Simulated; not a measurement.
**V_O (+1) in a 80-atom cell of Al2O3 (R-3c)**

One charge state (+1) of a vacancy in Al2O3 (R-3c), run in a cell of 80 host atoms with 1 O taken out.

Program: an electronic-structure code. Level of theory: plane-wave PAW DFT, PBEsol and r2SCAN; relaxation and single points of a defect supercell at fixed charge in a uniform background. Results are calculated unless marked as measured.

Report form: the programs' logs are mostly left out.

## Step 1: The starting structure

The cell holds 79 atoms: 32 Al and 47 O. Cell: a = 10.278 Å, b = 10.278 Å, c = 10.278 Å, α = 55.3°, β = 55.3°, γ = 55.3°. It derives from Al2O3 (space group R-3c). Nearest the centre at fractional (0.625, 0.278, 0.472): Al2 at 1.86 Å, Al41 at 1.86 Å, Al52 at 1.97 Å, Al53 at 1.97 Å, O16 at 2.53 Å, O79 at 2.53 Å, O18 at 2.62 Å, O57 at 2.62 Å. The cell carries charge +1.

As a file:

Known beforehand: the electronic dielectric constant, (3.29, 3.29, 3.26), and the static one, (9.66, 9.66, 11.75), from a response run on this crystal (DFPT, PBEsol) at that run's own cell.

The cell's shortest repeat is 9.5 Å.

Spin is on, and the cell's moment is fixed at 1 μB.

## Step 2: Geometry, PBEsol

Each atom starts 0.05 Å or so off its site in a random direction: a symmetric start keeps its symmetry, and would miss off-centre moves and Jahn–Teller distortions. Forces are taken at one point at (¼, ¼, ¼). The cell holds 1 electron fewer than the neutral one, with a uniform background that keeps it neutral on the whole. The electron count is odd, so at least one spin is unpaired; this run locks the moment at 1 μB.

Input file qp1_M1.relax/input.yaml:

```yaml
crystal:
  lattice:
    - [2.38665266, 1.37793456, 4.33762254]
    - [-2.38665266, 1.37793456, 4.33762254]
    - [0.0, -2.75586912, 4.33762254]
  atoms:
    - { symbol: Al, position: [0.6479532, 0.6479532, 0.6479532] }
    - { symbol: Al, position: [0.8520468, 0.8520468, 0.8520468] }
    - { symbol: Al, position: [0.1479532, 0.1479532, 0.1479532] }
    - { symbol: Al, position: [0.3520468, 0.3520468, 0.3520468] }
    - { symbol: O, position: [0.44416831, 0.05583169, 0.75] }
    - { symbol: O, position: [0.94416831, 0.25, 0.55583169] }
    - { symbol: O, position: [0.05583169, 0.75, 0.44416831] }
    - { symbol: O, position: [0.75, 0.44416831, 0.05583169] }
    - { symbol: O, position: [0.25, 0.55583169, 0.94416831] }
    - { symbol: O, position: [0.55583169, 0.94416831, 0.25] }
  supercell: [2, 2, 2]
  defects: [{ vacancy: 48 }]
total_charge: 1
basis:
  ecutwfc: 420
  xc_grid: 2
hamiltonian:
  xc: pbesol
  pseudopotentials: { kind: paw, paw: { folder: soft_1 }, xc_functional: pbe }
kpoints:
  mp_grid: { grid: [1, 1, 1], shift: [0.25, 0.25, 0.25] }
magnetization:
  spin_polarized: true
  initial_magnetization: 1
  spin_locking: { lock_magnetization: hard }
scf:
  occupations: { method: fixed }
  max_iter: 100
output:
  forces: true
  charged_corrections: { epsilon: [3.29, 3.29, 3.26], static_epsilon: [9.66, 9.66, 11.75] }
relax:
  f_tol: 0.02
  max_steps: 80
  random_displacement: { amplitude: 0.05, seed: 6127 }
checkpoint:
  write: "../qp1_M1.relax.run"
  compress: false
  write_wavefunctions: true
  write_every: 100000
```

On the command line:

```
$ dft run input.yaml --threads 4 --pin off --max-ram 7536MiB --backend cpu --events-out ev --progress --plain --runs-dir out
```

The job ended after 87 s (4 threads of Arm Neoverse V1, shared host; peak memory 2.1 GiB; 5.7 min of CPU time).

The steps of the relaxation:

```
step  energy less that of the first step (eV)  largest force component (eV/Å)
   1                                   0.0000                          2.6588
   2                                  -1.6583                          1.1581
   3                                  -2.4522                          0.0458
   4                                  -2.4522                          0.0459
   5                                  -2.4539                          0.0061
```

The atoms that moved most (Å, from the sites as typed, ahead of the random displacement, the mean shift of all atoms taken out):

```
atom      dx      dy      dz  length
 Al2  -0.091   0.010  -0.063   0.111
Al41   0.036   0.083   0.063   0.111
Al52   0.031  -0.071  -0.067   0.102
Al53   0.046  -0.062   0.067   0.102
 O16   0.004   0.062  -0.008   0.062
 O79  -0.055   0.027   0.008   0.062
 O45  -0.034  -0.002   0.036   0.050
 O56   0.019   0.028  -0.036   0.049
```

The largest force component ends at 0.0061 eV/Å, within the tolerance of 0.02 eV/Å. The energy fell by 2.45 eV, counted from the randomly displaced start.

Neighbours of the ideal centre at the end:

```
atom  distance (Å)
Al41         1.967
 Al2         1.976
Al53         2.075
Al52         2.076
 O79         2.465
 O16         2.469
 O57         2.595
 O18         2.601
```

## Step 3: Levels and charges at this geometry

Defect states can disperse in a cell of this size, so the energy is taken again at a 2×2×2 shifted mesh, on the relaxed structure. This run also reports how far each state near the gap is spread, and the spin density at the nuclei.

The sampling is now a 2×2×2 shifted mesh.

Input file qp1_M1.point/input.yaml:

```yaml
crystal:
  checkpoint: "../qp1_M1.relax.run"
  host: checkpoint
total_charge: 1
basis:
  ecutwfc: 420
  xc_grid: 2
hamiltonian:
  xc: pbesol
  pseudopotentials: { kind: paw, paw: { folder: soft_1 }, xc_functional: pbe }
kpoints:
  mp_grid: { grid: [2, 2, 2], shift: [0.5, 0.5, 0.5] }
magnetization:
  spin_polarized: true
  initial_magnetization: 1
  spin_locking: { lock_magnetization: hard }
scf:
  occupations: { method: fermi_dirac, width: 0.01 }
  max_iter: 100
output:
  forces: true
  eigenvalues: true
  charged_corrections:
    epsilon: [3.29, 3.29, 3.26]
    static_epsilon: [9.66, 9.66, 11.75]
    defect_position: [0.625, 0.277916, 0.472084]
  eigenstates: { localisation: true }
  populations: true
  efg: {}
  band_densities: [{ bands: [v1, v1] }, { bands: [c1, c1] }]
  write_density: true
  write_potential: true
  volumetric_format: npy
checkpoint:
  read: "../qp1_M1.relax.run"
  write: "../qp1_M1.point.run"
  compress: false
  write_wavefunctions: false
  write_every: 100000
```

The job ended after 2.5 min (4 threads; peak memory 3.7 GiB; 9.3 min of CPU time).

Under PBEsol at a 2×2×2 shifted mesh the largest force component on this structure is 0.05 eV/Å.

From eigenstates.tsv, first k-point; energies on the run's zero. The participation number counts the atoms that a state is spread over, of 79; bands count from 0.

```
spin  band  energy (eV)  occupation  participation  largest share on  share
down   182        7.114        1.00           33.3               O38   0.07
down   183        7.121        1.00           36.7               O35   0.06
down   184        7.154        1.00           42.4                O5   0.04
down   185        7.168        1.00           33.7               O74   0.06
down   186        7.313        1.00           43.8               O39   0.04
down   187        7.318        1.00           47.1               O69   0.03
down   188       11.191        0.00           11.0              Al41   0.17
down   189       13.968        0.00           75.8              Al41   0.02
down   190       14.934        0.00           16.7               Al2   0.15
down   191       15.292        0.00           34.5               Al2   0.09
down   192       15.384        0.00           20.2              Al41   0.10
  up   183        7.117        1.00           38.5               O35   0.06
  up   184        7.147        1.00           41.7               O66   0.04
  up   185        7.163        1.00           33.4               O74   0.06
  up   186        7.308        1.00           43.1               O39   0.04
  up   187        7.312        1.00           46.4               O69   0.03
  up   188        9.825        1.00           10.4              Al41   0.18
  up   189       13.842        0.00           61.2               Al2   0.05
  up   190       14.280        0.00           11.7               Al2   0.19
  up   191       14.742        0.00           12.6              Al53   0.14
  up   192       15.072        0.00           37.1              Al52   0.06
  up   193       15.615        0.00           44.1              Al52   0.07
```

Under PBEsol at the first k-point of a 2×2×2 shifted mesh, the highest filled state is spin up, spread over 10 of 79 atoms, and the lowest empty one, 1.37 eV above it, is spin down, spread over 11 of 79 atoms.

Löwdin populations of the atoms near the centre, and their excess over far atoms of the same element, which can also hold differences between inequivalent host sites (the log counts sites from 0):

```
atom  distance from the centre (Å)  electrons  excess
Al41                          1.97      1.844   0.106
 Al2                          1.98      1.843   0.106
Al53                          2.07      1.784   0.046
Al52                          2.08      1.784   0.046
 O79                          2.46      6.759  -0.009
 O16                          2.47      6.759  -0.009
 O57                          2.60      6.759  -0.010
 O18                          2.60      6.759  -0.010
```

The atoms' spheres hold 0.28 of the 1 μB, none over 0.03 μB.

Isotropic hyperfine couplings from the contact spin densities (Fermi contact term with core polarisation, no dipolar part), the largest:

```
atom  isotope  distance from the centre (Å)  contact spin density (e/Å³)  A (MHz)
Al41     27Al                          1.97                        0.909    157.0
 Al2     27Al                          1.98                        0.904    156.1
Al53     27Al                          2.07                        0.212     36.7
Al52     27Al                          2.08                        0.211     36.5
 O57      17O                          2.60                        0.275    -24.7
 O18      17O                          2.60                        0.275    -24.7
 O79      17O                          2.46                        0.247    -22.2
 O16      17O                          2.47                        0.247    -22.2
 O64      17O                          2.71                        0.151    -13.6
 O47      17O                          2.71                        0.151    -13.5
```

Spin density in the ac plane at fractional y = 0.278, through the centre, with atoms of Al and O within 0.45 Å of it.

Ten even steps from '_' (0.00 e/Å³) to '@' (0.10 e/Å³), each cell a mean:
```
__________________________________________________________
__________________________________________________________
__________________________________________________________
__________________________________________________________
__________________________________________________________
__________________________________________________________
__________________________________________________________
__________________________________________________________
______________________________......______________________
__________________________..::--------..__________________
__________________________..--++******==::________________
____________________..::__..==##%%%%%%##++::____..________
______________________..____::++%%@@@@@@%%++::____________
______________________________::++##%%@@@@%%++..__________
________________________________::--++**##%%**::__________
____________________________________::--==++++::__________
________________________________________..::::..__________
__________________________________________________________
__________________________________________________________
__________________________________________________________
__________________________________________________________
__________________________________________________________
__________________________________________________________
__________________________________________________________
```
Columns run along a (10.3 Å), rows up along c (10.3 Å). Atoms in or near the plane, at fractional coordinates: Al at (0.32, 0.32), O at (0.38, 0.03), O at (0.12, 0.47), Al at (0.32, 0.82), O at (0.38, 0.53), O at (0.13, 0.97), Al at (0.83, 0.32), O at (0.87, 0.03), Al at (0.82, 0.83), O at (0.87, 0.53), O at (0.62, 0.97).

Valence density in the ac plane at fractional y = 0.278, through the centre, with atoms of Al and O within 0.45 Å of it. It is the smooth field of the valence electrons, not physical close to the nuclei.

Values in e/Å³, 13 rows by 16 columns, each cell a mean:
```
0.3 2.8 5.3 1.3 0.3 1.0 1.5 0.5 0.3 2.8 5.2 1.2 0.3 1.0 1.4 0.4
0.2 0.2 0.7 0.7 0.2 0.1 0.3 0.2 0.2 0.2 0.7 0.7 0.2 0.1 0.3 0.2
0.5 0.4 0.1 0.1 0.1 0.1 0.2 0.3 0.5 0.4 0.1 0.1 0.1 0.1 0.2 0.3
0.4 0.8 0.3 0.1 0.1 0.1 0.2 0.2 0.5 0.8 0.4 0.1 0.1 0.1 0.2 0.2
0.1 0.2 0.2 0.2 0.2 0.1 0.1 0.1 0.1 0.2 0.3 0.2 0.2 0.1 0.1 0.1
0.4 1.0 0.5 0.2 0.6 1.4 0.6 0.1 0.1 0.1 0.1 0.2 0.7 1.4 0.5 0.2
0.6 4.2 4.5 0.7 0.4 2.1 2.1 0.4 0.1 0.1 0.1 0.1 0.5 2.2 2.0 0.4
0.2 0.9 2.8 1.2 0.2 0.3 0.6 0.3 0.1 0.1 0.1 0.1 0.2 0.4 0.6 0.3
0.3 0.2 0.2 0.2 0.2 0.1 0.2 0.2 0.3 0.2 0.1 0.1 0.1 0.1 0.1 0.2
0.6 0.8 0.2 0.1 0.1 0.1 0.2 0.2 0.6 0.7 0.2 0.1 0.1 0.2 0.2 0.3
0.2 0.5 0.4 0.1 0.1 0.1 0.1 0.2 0.2 0.5 0.3 0.1 0.1 0.1 0.1 0.2
0.2 0.3 0.2 0.2 0.4 0.4 0.2 0.1 0.2 0.3 0.2 0.2 0.4 0.4 0.2 0.1
0.6 2.7 1.8 0.3 0.6 2.4 1.4 0.3 0.7 2.8 1.8 0.3 0.7 2.5 1.4 0.3
```
Columns run along a (10.3 Å), rows up along c (10.3 Å). Atoms in or near the plane, at fractional coordinates: Al at (0.32, 0.32), O at (0.38, 0.03), O at (0.12, 0.47), Al at (0.32, 0.82), O at (0.38, 0.53), O at (0.13, 0.97), Al at (0.83, 0.32), O at (0.87, 0.03), Al at (0.82, 0.83), O at (0.87, 0.53), O at (0.62, 0.97).

Electrostatic potential energy in the ac plane at fractional y = 0.278, through the centre, with atoms of Al and O within 0.45 Å of it. With pseudopotentials it is smooth inside the atoms' cores, unlike the true potential.

Ten even steps from '_' (-24 eV) to '@' (13 eV), each cell a mean:
```
%%##::____::##%%%%##::::++%%%%%%==______++%%%%%%++::--##%%
%%%%##::__..****++++####%%%%%%%%%%++..__--**++++**####%%%%
@@@@@@@@##**##++++++++**%%@@@@@@@@@@%%**##**++++++++##%%@@
@@@@@@@@@@@@@@**++####++**%%@@@@@@@@@@@@@@%%++**%%**++##@@
%%%%@@@@@@@@@@%%**++**++++##%%%%@@@@@@@@@@@@##++****==**%%
%%####@@@@@@@@@@%%##++++++##%%####%%@@@@@@@@@@%%**++++**%%
%%##**##%%@@@@@@@@@@%%####%%%%%%##**##%%@@@@@@@@@@%%##%%%%
@@%%**++**##@@@@@@@@@@@@@@@@@@%%##**++**%%@@@@@@@@@@@@@@@@
@@%%##++++**##@@@@@@@@@@@@@@@@@@%%##++++##%%@@@@@@@@@@@@@@
@@@@%%##****##%%@@%%@@@@@@@@@@@@@@%%##**##%%%%%%@@@@@@@@@@
@@##++**####%%%%##--==##%%@@@@@@@@@@%%%%%%%%%%==--**%%%%%%
%%++____::##%%%%%%::__::**%%%%@@@@@@@@@@%%%%%%++__..++%%%%
%%##::____::##%%%%##--::++%%%%%%@@@@@@@@@@%%%%%%==..--##%%
%%%%##::__..****++++####%%%%%%%%@@@@@@@@@@##**++**####%%%%
@@@@@@@@##**##++++++++**%%@@@@@@@@@@@@@@@@##++==++++**%%@@
@@@@@@@@@@@@%%**++####++**%%@@@@@@@@@@@@@@%%**++##**++##%%
%%%%@@@@@@@@@@%%**++**++++##%%%%@@@@@@@@@@@@%%++++**++++%%
%%####%%@@@@@@@@%%##++++++##%%%%##%%@@@@@@@@@@%%**++==++##
%%##**##%%@@@@@@@@@@%%####%%%%%%##**##%%@@@@@@@@@@%%####%%
@@%%**++**##@@@@@@@@@@@@@@@@@@%%##++++**%%@@@@@@@@@@@@@@@@
@@%%##++++**##@@@@@@@@@@@@@@@@@@%%**++++**%%@@@@@@@@@@@@@@
@@@@%%##**++##%%@@@@@@@@@@@@@@@@@@%%**++**%%@@%%@@@@@@@@@@
@@%%++**####%%%%##--==##%%%%@@%%**++######%%%%++--++%%%%@@
%%++____::##%%%%%%::__::##%%%%%%::____++%%%%%%++____==%%%%
```
Columns run along a (10.3 Å; values clipped at the 3rd and 97th percentile), rows up along c (10.3 Å). Atoms in or near the plane, at fractional coordinates: Al at (0.32, 0.32), O at (0.38, 0.03), O at (0.12, 0.47), Al at (0.32, 0.82), O at (0.38, 0.53), O at (0.13, 0.97), Al at (0.83, 0.32), O at (0.87, 0.03), Al at (0.82, 0.83), O at (0.87, 0.53), O at (0.62, 0.97).

## Step 4: Single point on the relaxed structure, r2SCAN

r2SCAN on the same structure is run to see how far the result rests on the functional, though not on the errors that semilocal functionals share; the sampling changes too, to one point at (¼, ¼, ¼), so differences hold both changes.

The sampling is now one point at (¼, ¼, ¼).

Input file qp1_M1.r2scan/input.yaml:

```yaml
crystal:
  checkpoint: "../qp1_M1.relax.run"
  host: checkpoint
total_charge: 1
basis:
  ecutwfc: 500
  xc_grid: 2
hamiltonian:
  xc: r2scan
  pseudopotentials: { kind: paw, paw: { folder: soft_1 } }
kpoints:
  mp_grid: { grid: [1, 1, 1], shift: [0.25, 0.25, 0.25] }
magnetization:
  spin_polarized: true
  initial_magnetization: 1
  spin_locking: { lock_magnetization: hard }
scf:
  occupations: { method: fermi_dirac, width: 0.01 }
  max_iter: 100
output:
  forces: true
  eigenvalues: true
  charged_corrections:
    epsilon: [3.29, 3.29, 3.26]
    static_epsilon: [9.66, 9.66, 11.75]
    defect_position: [0.625, 0.277916, 0.472084]
checkpoint:
  write: "../qp1_M1.r2scan.run"
  compress: false
  write_wavefunctions: false
  write_every: 100000
```

Elapsed: 64 s, on 4 threads; peak memory 2.8 GiB.

Under r2SCAN at one point at (¼, ¼, ¼) the largest force component on this structure is 0.08 eV/Å. Filled and empty levels lie 1.98 eV apart, against 1.37 eV under PBEsol at the same k-points.

The atoms' spheres hold 0.29 of the 1 μB, none over 0.03 μB.

## Step 5: Results

```yaml
charge: +1
total_moment: 1.00 μB, locked in the input
energy_gained_in_the_first_finished_relaxation_of_this_state_as_set_up: 2.45 eV, from the randomly displaced start
largest_displacement_from_the_ideal_sites_pbesol: 0.11 Å
atoms_nearest_to_the_centre_pbesol: Al 1.97, Al 1.98, Al 2.07, Al 2.08, O 2.46, O 2.47 Å
correction_by_place_levels_image_charge_and_alignment_pbesol: 0.09 eV
highest_filled_state_at_the_first_k_point: spin up, spread over 10 of 79 atoms
lowest_empty_state_at_the_first_k_point: 1.37 eV above it, spin down, spread over 11 of 79 atoms
largest_contact_hyperfine_coupling: 157 MHz (27Al, Al41)
```

What this shows: At charge +1 the cell relaxes by 2.45 eV from its start (a figure that depends in part on that start) in its first finished relaxation; after the last one (PBEsol) atoms stand up to 0.11 Å from the ideal sites; at the first k-point the highest filled state is spread over 10 of 79 atoms and the lowest empty one lies 1.37 eV above it. place-levels (PBEsol) holds charge +1 at 1 μB, and puts (+2/+1) at 2.34 eV and (+1/0) at 2.81 eV above the valence top, with a gap of 6.04 eV. The energy fell by 2.454 eV from the randomly displaced start; against the sites as typed, Al2 ends farthest off, by 0.11 Å, once the mean shift is taken out. Against a neutral run at the same places, place-levels reads the difference in charge as narrow (0.92 Å where it is widest against the cell, wide from 1.36 Å); the carrier so read can be that of either run. What this leaves open: PBEsol makes the gap too small and tends to spread out bound carriers.

[Logs are printed without paths, hosts, clocks, repeated set-up lines and the standing remarks that a program may print on its own settings, such as how far it seeks lower states.]

[Hosts, paths, dates, database ids (printed as entryN), source tags and the programs' standing remarks are cut or masked in the printed files.]

[A defect's name tells the site on which it was built; relaxed atoms can leave that site.]

[For some hosts the program warned that the k-mesh of the response run may be too coarse for force constants and the static dielectric constant; such warnings are not shown here.]
